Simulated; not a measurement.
# How many bands does the GW gap of GeSe (Pnma) need?, part 2 of 2

How do accuracy and time trade against each other in G0W0 on GeSe (Pnma)?

G0W0 on PBE, plane waves, PAW. Known limits of the many-body steps: not at the basis limit; no spin-orbit coupling; coarse k mesh.

So far. Step 4 (1159 empty bands, screening to 200 eV): Against the run with 2×4×4 mesh, 538 empty bands, screening to 120 eV, the gap moves by +0.07 eV.

The database entry behind the starting cell differs from later determinations by our own check (about 0.3 % short), so it need not match the best structure at ambient conditions.

### Step 5. Changing the frequency model: 2×4×4 mesh, 1159 empty bands, screening to 200 eV, plasmon pole

A plasmon pole stands in for the full frequency dependence of the screening; this run shows what that costs in accuracy.

input.yaml reads:

```yaml
crystal:
  lattice:
    - [10.79, 0.0, 0.0]
    - [0.0, 3.82, 0.0]
    - [0.0, 0.0, 4.38]
  atoms:
    - { symbol: Ge, position: [0.121, 0.75, 0.894] }
    - { symbol: Ge, position: [0.621, 0.75, 0.606] }
    - { symbol: Ge, position: [0.379, 0.25, 0.394] }
    - { symbol: Ge, position: [0.879, 0.25, 0.106] }
    - { symbol: Se, position: [0.852, 0.75, 0.497] }
    - { symbol: Se, position: [0.352, 0.75, 0.003] }
    - { symbol: Se, position: [0.648, 0.25, 0.997] }
    - { symbol: Se, position: [0.148, 0.25, 0.503] }
kpoints:
  mp_grid: { grid: [2, 4, 4] }
hamiltonian:
  xc: pbe
scf:
  occupations: { method: fixed }
gw:
  n_empty_bands: 1159
  ecut_chi: 200.0
  qp_bands: [v2, c2]
  qp_kpoints: band_edges
  screening: { model: godby_needs }
```

Command:

```console
$ dft run input.yaml --threads 3 --pin off --max-ram 64512MiB --backend cuda --events-out ev --progress --plain --runs-dir out --devices 1 --max-vram 24GiB  # rebuilt from the run's record
```

Numbers of over 12 decimals in the logs are rounded to 6 here.

The log of the run:

```text
GPUs: using 1 of 1 available (devices: 1).
[...]
GPU FFT provider: cuFFT
GPU libraries: cuBLAS 13.8.1, cuFFT 12.4.0, cuSOLVER 12.3.2
Crystal: 8 atoms, lattice volume = 180.534 Å³
Basis set: ecut = 420 eV, 3547 PW (Γ)
Bands: 72, of which v1, the nominal top of the filled ones, is band 60 counted from 1 (59 counted from 0)
Symmetry: 8 space group operations
[...]
k-points: 18 of 32
[...]
1    62     10.4118    -9.4416    -3.8131   -13.1510  0.7954    10.3082    10.3081  root
[...]
15    59      7.2763   -15.5597     1.1523   -13.7629  0.7816     6.6293     6.6318  root
    15    60      7.2763   -15.5597     1.1523   -13.7629  0.7816     6.6293     6.6318  root
    15    61     10.3731    -9.3487    -3.7815   -12.9991  0.7944    10.2421    10.2420  root
    15    62     10.3731    -9.3487    -3.7815   -12.9991  0.7944    10.2421    10.2420  root
[key lines of the parts left out:]
SCF converged after 6 iterations
Free energy (F): -39057.959961 eV
Fermi energy:    8.793721 eV
```

It took 1.9 min on 1 × NVIDIA H100 80GB HBM3 (shared by 3 runs) with 3 threads of AMD EPYC 7R13 (Zen 3), shared host; peak memory 7.2 GiB.

Numbers from this step:

- bands summed: 1219
- plasmon-pole fit frequency: 30.27 eV
- RPA ε∞ on this mesh (eigenvalues): 13.16, 14.09, 21.59
- plane waves in the screening matrix: 1167
- G0W0 gap on the mesh: 1.131 eV
- k of the valence top: 0, 0, 0
- k of the conduction bottom: 0, 0, 0
- starting gap on the mesh: 0.7349 eV
- least direct G0W0 gap on the computed points: 1.131 eV

Against the run with 2×4×4 mesh, 1159 empty bands, screening to 200 eV, the gap moves by −0.04 eV.

### Step 6. Changing the files and raising the bands: 2×4×4 mesh, 1718 empty bands, screening to 260 eV, hard PAW files

Other atomic data (hard PAW) test the pseudisation: the cutoff goes from 420 to 820 eV, with the same valence electrons. Bands and screening cutoff change too, so the step is no clean test of the files.

Changes to input.yaml since step 5:

```diff
@@ -18,2 +18,3 @@
   xc: pbe
+  pseudopotentials: { kind: paw, source: dft }
 scf:
@@ -21,6 +22,6 @@
 gw:
-  n_empty_bands: 1159
-  ecut_chi: 200.0
+  n_empty_bands: 1718
+  ecut_chi: 260.0
   qp_bands: [v2, c2]
   qp_kpoints: band_edges
-  screening: { model: godby_needs }
+  screening: { model: contour_deformation }
```

The log of the run:

```text
GPUs: using 1 of 1 available (devices: 1).
[...]
GPU FFT provider: cuFFT
GPU libraries: cuBLAS 13.8.1, cuFFT 12.4.0, cuSOLVER 12.3.2
Crystal: 8 atoms, lattice volume = 180.534 Å³
Basis set: ecut = 820 eV, 9615 PW (Γ)
Bands: 72, of which v1, the nominal top of the filled ones, is band 60 counted from 1 (59 counted from 0)
Symmetry: 8 space group operations
[...]
k-points: 18 of 32
[...]
1    62     11.5176    -9.4483    -3.8548   -13.1555  0.7702    11.3702    11.3699  root
[...]
15    59      8.3813   -15.5609     1.1613   -13.7635  0.7419     7.7342     7.7452  root
    15    60      8.3813   -15.5609     1.1613   -13.7635  0.7419     7.7342     7.7452  root
    15    61     11.4786    -9.3584    -3.8151   -13.0067  0.7679    11.3121    11.3117  root
    15    62     11.4786    -9.3584    -3.8151   -13.0067  0.7679    11.3121    11.3117  root
[key lines of the parts left out:]
SCF converged after 8 iterations
Free energy (F): -39075.039463 eV
Fermi energy:    9.898639 eV
```

The job ended after 5.1 min (1 × NVIDIA H100 80GB HBM3 (shared by 3 runs) with 3 threads; peak memory 15 GiB).

Numbers from this step:

```
bands summed                                 : 1778
RPA ε∞ on this mesh (eigenvalues)            : 13.16, 14.10, 21.60
plane waves in the screening matrix          : 1721
G0W0 gap on the mesh                         : 1.194 eV
k of the valence top                         : 0, 0, 0
k of the conduction bottom                   : 0, 0, 0
starting gap on the mesh                     : 0.7348 eV
least direct G0W0 gap on the computed points : 1.194 eV
```

Against the run with 2×4×4 mesh, 1159 empty bands, screening to 200 eV, the gap moves by +0.02 eV.

### Step 7. Convergence and cost

Times are wall times on 1 × NVIDIA H100 80GB HBM3 (shared by 3 runs) with 3 threads of AMD EPYC 7R13 (Zen 3), shared host, good to a factor of about two.

| mesh | files | frequency | bands summed | cutoff (eV) | start (eV) | G0W0 (eV) | time | host memory (GiB) |
| --- | --- | --- | --- | --- | --- | --- | --- | --- |
| 2×4×4 | default PAW | contour deformation | 250 | 60 | 0.735 | 0.975 | 12 s | 1.6 |
| 2×4×4 | default PAW | contour deformation | 598 | 120 | 0.735 | 1.107 | 24 s | 2.8 |
| 2×4×4 | default PAW | contour deformation | 1219 | 200 | 0.735 | 1.172 | 63 s | 6.5 |
| 2×4×4 | default PAW | plasmon pole | 1219 | 200 | 0.735 | 1.131 | 1.9 min | 7.2 |
| 2×4×4 | hard PAW | contour deformation | 1778 | 260 | 0.735 | 1.194 | 5.1 min | 15 |

How the two edges are built up, in eV (the quasiparticle level is the starting level plus Σx plus Σc less Vxc):

| run | edge | start | Σx | Σc | Vxc | Z | QP |
| --- | --- | --- | --- | --- | --- | --- | --- |
| 250 bands | valence top | 8.79 | -16.49 | 1.40 | -15.09 | 0.76 | 8.79 |
| 250 bands | conduction bottom | 9.53 | -8.66 | -3.21 | -12.10 | 0.77 | 9.76 |
| 598 bands | valence top | 8.79 | -16.49 | 1.01 | -15.09 | 0.75 | 8.40 |
| 598 bands | conduction bottom | 9.53 | -8.66 | -3.47 | -12.10 | 0.77 | 9.50 |
| 1219 bands | valence top | 8.79 | -16.49 | 0.83 | -15.09 | 0.75 | 8.22 |
| 1219 bands | conduction bottom | 9.53 | -8.66 | -3.58 | -12.10 | 0.77 | 9.39 |

### Step 8. Outcome

```json
{
 "250 bands, 60 eV": "0.975 eV",
 "598 bands, 120 eV": "1.107 eV",
 "1219 bands, 200 eV": "1.172 eV",
 "estimated limit in bands and cutoff": "1.24 eV",
 "mesh and start": "2×4×4, PBE"
}
```

What this shows: A line in one over the bands through the two highest rungs gives 1.24 eV, +0.06 eV from the top rung; the pair below gives 1.20 eV, so the estimate is still climbing. The rungs stand 0.26 eV (250 bands), 0.13 eV (598 bands) and 0.06 eV (1219 bands) from it. From 250 to 1219 bands the gap moves by +0.20 eV while the time grows 5.1-fold. Σc changes by −0.57 eV at the valence top and −0.37 eV at the conduction bottom, so the levels themselves move more than the gap between them. The plasmon-pole model gives −0.04 eV against contour deformation, 10 % of the correction, and saved no time in this program. With hard PAW files and 1778 bands the gap is 1.19 eV; the line for the default PAW files gives 1.19 eV at that count, a difference of +0.002 eV that holds the line's own error too. The cheapest rung within 0.1 eV of this estimate is that with 1219 bands (63 s). Gaps are over the mesh's points; an edge off the mesh would be missed. The 2×4×4 mesh is coarse for this cell (its supercell is 15 Å along the shortest edge). The RPA ε∞ on it, from the PBE start, is 13.16, 14.09 and 21.59; such meshes misread the long-range screening, most where the gap is narrow. The many-body steps are scalar-relativistic: spin-orbit coupling is not in them.

[Paths, hosts, dates, memory and timing lines, banners, echoed tables and standing remarks are left out of the program output.]

[Logs are printed without paths, hosts, clocks, repeated set-up lines and the standing remarks that a program may print on its own settings, such as how far it seeks lower states.]

[Runs of the session that timed out or met a known fault of the program may be left out.]

[Cells called generated may have been cut or substituted from an entry of the Crystallography Open Database or the Materials Project.]

[Hosts, paths, dates, database ids (printed as entryN), source tags and the programs' standing remarks are cut or masked in the printed files.]
